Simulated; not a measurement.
# Collinear magnetic orders of hypothetical GdMg2Si2, part 2 of 2

Wanted: the moments of hypothetical GdMg2Si2 and the energy of each order that was tried.

Plane-wave spin-polarised DFT; first run at PBEsol with U = 6 eV on Gd f; each input names its own settings.

So far, largest site moment (μB): step 4 (start 1: ferro +) 7.12.

In doubt: couplings from runs with rigid moments are approximate, which bears on exchange couplings and what follows from them.

### Step 5. Order 2, typed as antiferro q=(0,0,1/2) +−

Level of this step: PBEsol with U = 6 eV on Gd f; plane-wave spin-polarised DFT, collinear, default PAW files, self-consistent single point.

Wavevectors q are in fractions of the reciprocal vectors of the first cell as typed.

Opposed moments come next; the k mesh has the same density, so that energies compare.

This order needs a doubled cell of 10 atoms.

File input.yaml:

```yaml
crystal:
  lattice:
    - [-2.07893933, 2.07893933, 5.75979432]
    - [2.07893933, -2.07893933, 5.75979432]
    - [4.15787866, 4.15787866, -11.51958864]
  atoms:
    - { symbol: Gd, position: [0.0, 0.0, 0.0], spin: 7.0 }
    - { symbol: Gd, position: [0.0, 0.0, 0.5], spin: -7.0 }
    - { symbol: Mg, position: [0.25, 0.75, 0.25] }
    - { symbol: Mg, position: [0.25, 0.75, 0.75] }
    - { symbol: Mg, position: [0.75, 0.25, 0.25] }
    - { symbol: Mg, position: [0.75, 0.25, 0.75] }
    - { symbol: Si, position: [0.60125738, 0.60125738, 0.0] }
    - { symbol: Si, position: [0.60125738, 0.60125738, 0.5] }
    - { symbol: Si, position: [0.39874262, 0.39874262, 0.0] }
    - { symbol: Si, position: [0.39874262, 0.39874262, 0.5] }
magnetization:
  spin_polarized: true
kpoints:
  mp_grid: { grid: [12, 12, 6] }
hamiltonian:
  xc: pbesol
  hubbard: { sites: [{ species: Gd, l: f, u_eff: 6.0 }] }
scf:
  occupations: { method: fermi_dirac, width: 0.1 }
  lower_state_search: "off"
checkpoint:
  write: ground.run
  compress: false
  write_wavefunctions: false
  write_every: 100000
output:
  write_density: true
  write_potential: true
  elf: true
  volumetric_format: npy
```

Started as:

```sh
$ dft run input.yaml --threads 2 --pin off --max-ram 5120MiB --backend cpu --events-out ev --progress --plain --runs-dir out
```

Numbers of over 12 decimals in the logs are rounded to 6 here.

Log:

```text
[...]
Crystal: 10 atoms, lattice volume = 199.150 Å³
Basis set: ecut = 420 eV, 3901 PW (Γ), FFT grids on a1−a2, a2, a1+a2+a3
Bands: 64, of which v1, the nominal top of the filled ones, is band 46 counted from 1 (45 counted from 0)
Symmetry: 8 space group operations
[...]
k-points: 154 of 864
[...]
Starting moments: Σ|m| = 14 μB on 2 of 10 sites
Starting magnetic order: antiferromagnet; a translation exchanges its spin sublattices: spin-degenerate at every k-point
[...]
SCF iter   1: F=—  HF=-28588.868562 eV  |F-HF|=—  |Δ(HF+E_count)|=         —  Δρ=1.57e-1 (↑1.57e-1 ↓1.57e-1)  dr2=2.90e0  dr2_m=4.47e1  M=0.000 μB ∫|m|=15.281 μB  β_m=1.00  ethr=3.10e-3  ⟨swp⟩=7.5  Hψ=47320  notcnv=0  defer=51
[...]
SCF iter  16: F=-28594.018222 eV  HF=-28594.018222 eV  |F-HF|=4.22e-8  |Δ(HF+E_count)|=   1.93e-7  Δρ=2.50e-6 (↑2.50e-6 ↓2.50e-6)  dr2=2.38e-8  dr2_m=7.39e-9  M=0.000 μB ∫|m|=14.757 μB  ethr=1.09e-10  ⟨swp⟩=9.7  Hψ=38870  notcnv=0
SCF 1 converged in 16 iterations: F = -28594.018222 eV  dr2 = 2.38e-8
[...]
SCF converged after 16 iterations
Magnetization: 0.0000 μB (46.0000 up, 46.0000 down)
Absolute magnetization: 14.7584 μB (∫|ρ↑−ρ↓|, with the PAW one-centre terms)
[...]
Per-site moments (μB) at R_I (Å): [(7.132112, 1.304737), (-7.132112, 1.304737), (-1.6329839701797558e-17, 1.111296), (2.407870688111106e-17, 1.111296), (-5.235701394097967e-18, 1.111296), (1.4283809581019933e-17, 1.111296), (-0.00074828, 0.962316), (0.00074828, 0.962316), (-0.00074828, 0.962316), (0.00074828, 0.962316)]
Free energy (F): -28594.018222 eV
[...]
Internal energy: -28593.884897 eV  (E = F + TS)
E sigma→0 (E₀):  -28593.951560 eV
Entropy (-TS):   -0.133325 eV (-13.333 meV/atom)
Fermi energy:    9.687548 eV
[...]
--- Band table (eV; the first three rows and the last of 308) ---
  k-point 0 ↑: bands = [... 42 lower, 8.3953, 8.8731, 8.8755, 8.9410, 9.6750, 9.8309, 10.7550, 11.1479, ... 14 higher]
  k-point 1 ↑: bands = [... 42 lower, 8.1569, 8.2100, 8.3183, 9.8358, 9.8437, 10.1071, 10.8649, 10.8959, ... 14 higher]
  k-point 2 ↑: bands = [... 42 lower, 7.5437, 7.5971, 8.1002, 10.3348, 10.8321, 10.9054, 11.0851, 11.2492, ... 14 higher]
  k-point 153 ↓: bands = [... 42 lower, 8.2755, 8.2995, 8.3115, 9.3828, 9.6599, 9.8242, 9.9363, 10.8152, ... 14 higher]
Occupation matrices written to <dir>
```

It took 97 s on 2 threads of Arm Neoverse V2, shared host; peak memory 2.8 GiB.

Site moment by atom:

```csv
atom,site moment (μB)
Gd1,7.13
Gd2,-7.13
Mg3,0.00
Mg4,0.00
Mg5,0.00
Mg6,0.00
Si7,0.00
Si8,0.00
Si9,0.00
Si10,0.00
```

The run ends antiferromagnetic, with moments up to 7.13 μB, 0.799 meV an atom below the first run in free energy.

### Step 6. Order 3, typed as antiferro q=(1/2,1/2,1/2) +−

A self-consistent run from these starting moments shows which magnetic state they lead to.

This order needs a doubled cell of 10 atoms.

This run holds the same structure in another cell (a 6.467 → 12.934 Å, b 6.467 → 11.520 Å, c 12.934 → 4.158 Å, α 142.5 → 90.0°, β 142.5 → 71.2°, γ 54.1 → 27.0°).

input.yaml, the sections that differ from step 5:

```yaml
crystal:
  lattice:
    - [-4.15787866, 4.15787866, 11.51958864]
    - [0.0, 0.0, 11.51958864]
    - [0.0, 4.15787866, 0.0]
  atoms:
    - { symbol: Gd, position: [0.0, 0.0, 0.0], spin: 7.0 }
    - { symbol: Gd, position: [0.5, 0.0, 0.0], spin: -7.0 }
    - { symbol: Mg, position: [0.5, 0.75, 0.5] }
    - { symbol: Mg, position: [0.0, 0.75, 0.5] }
    - { symbol: Mg, position: [0.0, 0.25, 0.5] }
    - { symbol: Mg, position: [0.5, 0.25, 0.5] }
    - { symbol: Si, position: [0.0, 0.60125738, 0.0] }
    - { symbol: Si, position: [0.5, 0.60125738, 0.0] }
    - { symbol: Si, position: [0.0, 0.39874262, 0.0] }
    - { symbol: Si, position: [0.5, 0.39874262, 0.0] }
kpoints:
  mp_grid: { grid: [6, 12, 12] }
# magnetization, hamiltonian, scf, checkpoint: as in step 5
# output: removed
```

Log:

```text
[...]
Crystal: 10 atoms, lattice volume = 199.150 Å³
Basis set: ecut = 420 eV, 3895 PW (Γ), FFT grids on a1−a2−a3, a2, a3
Bands: 64, of which v1, the nominal top of the filled ones, is band 46 counted from 1 (45 counted from 0)
Symmetry: 16 space group operations
[...]
k-points: 100 of 864
[...]
Starting moments: Σ|m| = 14 μB on 2 of 10 sites
[...]
Free energy (F): -28594.024751 eV
[...]
Internal energy: -28593.890443 eV  (E = F + TS)
E sigma→0 (E₀):  -28593.957597 eV
Entropy (-TS):   -0.134308 eV (-13.431 meV/atom)
Fermi energy:    9.690574 eV
[...]
Occupation matrices written to <dir>
[key lines of the parts left out:]
SCF converged after 17 iterations
Magnetization: 0.0000 μB (46.0000 up, 46.0000 down)
```

Run time: 83 s. Hardware: 2 threads; peak memory 2 GiB.

Site moment by atom:

```csv
atom,site moment (μB)
Gd1,7.14
Gd2,-7.14
Mg3,0.00
Mg4,0.00
Mg5,0.00
Mg6,0.00
Si7,0.02
Si8,-0.02
Si9,0.02
Si10,-0.02
```

The run ends antiferromagnetic, with moments up to 7.14 μB, 1.45 meV an atom below the first run in free energy.

### Step 7. Start 4: antiferro q=(0,1/2,0) +−

The cell is doubled to 10 atoms to hold this order.

This run holds the same structure in another cell (a 12.934 → 6.467 Å, b 11.520 → 12.934 Å, c 4.158 → 6.467 Å, α 90.0 → 142.5°, β 71.2 → 142.5°, γ 27.0 → 54.1°).

input.yaml, the sections that differ from step 6:

```yaml
crystal:
  lattice:
    - [-2.07893933, 2.07893933, 5.75979432]
    - [4.15787866, -4.15787866, 11.51958864]
    - [2.07893933, 2.07893933, -5.75979432]
  atoms:
    - { symbol: Gd, position: [0.0, 0.0, 0.0], spin: 7.0 }
    - { symbol: Gd, position: [0.0, 0.5, 0.0], spin: -7.0 }
    - { symbol: Mg, position: [0.25, 0.375, 0.5] }
    - { symbol: Mg, position: [0.25, 0.875, 0.5] }
    - { symbol: Mg, position: [0.75, 0.125, 0.5] }
    - { symbol: Mg, position: [0.75, 0.625, 0.5] }
    - { symbol: Si, position: [0.60125738, 0.30062869, 0.0] }
    - { symbol: Si, position: [0.60125738, 0.80062869, 0.0] }
    - { symbol: Si, position: [0.39874262, 0.19937131, 0.0] }
    - { symbol: Si, position: [0.39874262, 0.69937131, 0.0] }
kpoints:
  mp_grid: { grid: [12, 6, 12] }
# magnetization, hamiltonian, scf, checkpoint: as in step 6
```

Log:

```text
[...]
Crystal: 10 atoms, lattice volume = 199.150 Å³
Basis set: ecut = 420 eV, 3893 PW (Γ), FFT grids on a1+a3, a2+2a3, a3
Bands: 64, of which v1, the nominal top of the filled ones, is band 46 counted from 1 (45 counted from 0)
Symmetry: 4 space group operations
[...]
k-points: 242 of 864
[...]
Starting moments: Σ|m| = 14 μB on 2 of 10 sites
[...]
Free energy (F): -28594.021954 eV
[...]
Internal energy: -28593.887393 eV  (E = F + TS)
E sigma→0 (E₀):  -28593.954674 eV
Entropy (-TS):   -0.134561 eV (-13.456 meV/atom)
Fermi energy:    9.692500 eV
[...]
Occupation matrices written to <dir>
[key lines of the parts left out:]
SCF converged after 16 iterations
Magnetization: 0.0000 μB (46.0000 up, 46.0000 down)
```

The job ended after 2.3 min (2 threads; peak memory 4 GiB).

The run ends antiferromagnetic, with moments up to 7.14 μB, 1.17 meV an atom below the first run in free energy.

### Step 8. Ranking

Lowest of the starts tried; no proof of the ground state. Ranking, by row:

```csv
typed order,final state,order kept,energy over the lowest (meV an atom),energy (meV a magnetic atom),largest moment (μB),net moment (μB a cell),atoms
"antiferro q=(1/2,1/2,1/2) +-",antiferromagnetic,yes,0,0,7.144,0,10
"antiferro q=(0,1/2,0) +-",antiferromagnetic,yes,0.28,1.398,7.142,0,10
"antiferro q=(0,0,1/2) +-",antiferromagnetic,yes,0.653,3.264,7.132,0,10
ferro +,ferromagnetic,yes,1.452,7.26,7.122,7.212,5
```

### Step 9. Against a Heisenberg model

Couplings from a run on the lowest state (rigid moments), for some of the shells:

```csv
pair,distance (Å),mean J (meV),range within the shell (meV)
Gd–Gd,4.16,0.358,0
Gd–Gd,5.88,-0.215,0
Gd–Gd,6.47,-0.153,0
Gd–Gd,8.32,-0.111,0
Gd–Gd,8.74,-0.0892,0
Gd–Gd,9.30,-0.0592,0
Gd–Gd,10.53,-0.105,0
```

With E = −Σ J e·e over ordered pairs, summed pair by pair out to 11.52 Å, the orders cost (meV a magnetic atom):

```csv
typed order,self-consistent,from the couplings
"antiferro q=(1/2,1/2,1/2) +-",0.0,0.0
"antiferro q=(0,1/2,0) +-",1.4,2.8
"antiferro q=(0,0,1/2) +-",3.3,5.4
ferro +,7.3,7.0
```

### Step 10. Results

```
lowest state found                : antiferromagnetic (typed antiferro q=(1/2,1/2,1/2) +−)
largest site moment in that state : 7.14 μB
net moment a cell in that state   : 0 μB
next state                        : antiferromagnetic, 1.40 meV a magnetic atom higher
```

What this shows: Of the runs that finished, the antiferromagnetic state from the start «antiferro q=(1/2,1/2,1/2) +−» lies lowest, with moments up to 7.14 μB, 1.4 meV a magnetic atom below the next, another antiferromagnetic state. The two lowest states lie so close that the mesh, the functional or spin–orbit coupling could swap them. The moments on Gd change by no more than 1 % between the orders, so they keep their size. A coupling run on the lowest state with moments reads a negative rotation (-1.4 meV a cell at q = (0.33, 0.33, 0.00) of its cell, a point of a coarse mesh), so another order, collinear or not, may lie lower; for orders in the ranking the self-consistent energies outweigh this reading. The couplings rank the orders as the self-consistent runs do; the largest miss is 2.14 meV, on an order at 3.26 meV. Over both relaxations the volume changed by -3.0 %. The shortest Gd–Gd distance went from 4.37 to 4.16 Å.

**Limits.** Only free energies at a smearing of 0.1 eV are compared; with states at the Fermi level the differences shift at zero width. Only the starts of this study were tried; further patterns, canted and longer-period orders are not in the ranking. The program's own search for lower states was off in the run that this rests on. The 4f shell is half filled, so it carries no orbital moment to first order.

[Logs and program files are shortened in this print: banners, set-up blocks, solver, clock and traceback lines can be left out without a mark of their own.]

[Logs are printed without paths, hosts, clocks, repeated set-up lines and the standing remarks that a program may print on its own settings, such as how far it seeks lower states.]

[Hosts, paths, dates, database ids (printed as entryN), source tags and the programs' standing remarks are cut or masked in the printed files.]

[Where a cell is said to come from a database of computed structures, the database is the Materials Project.]
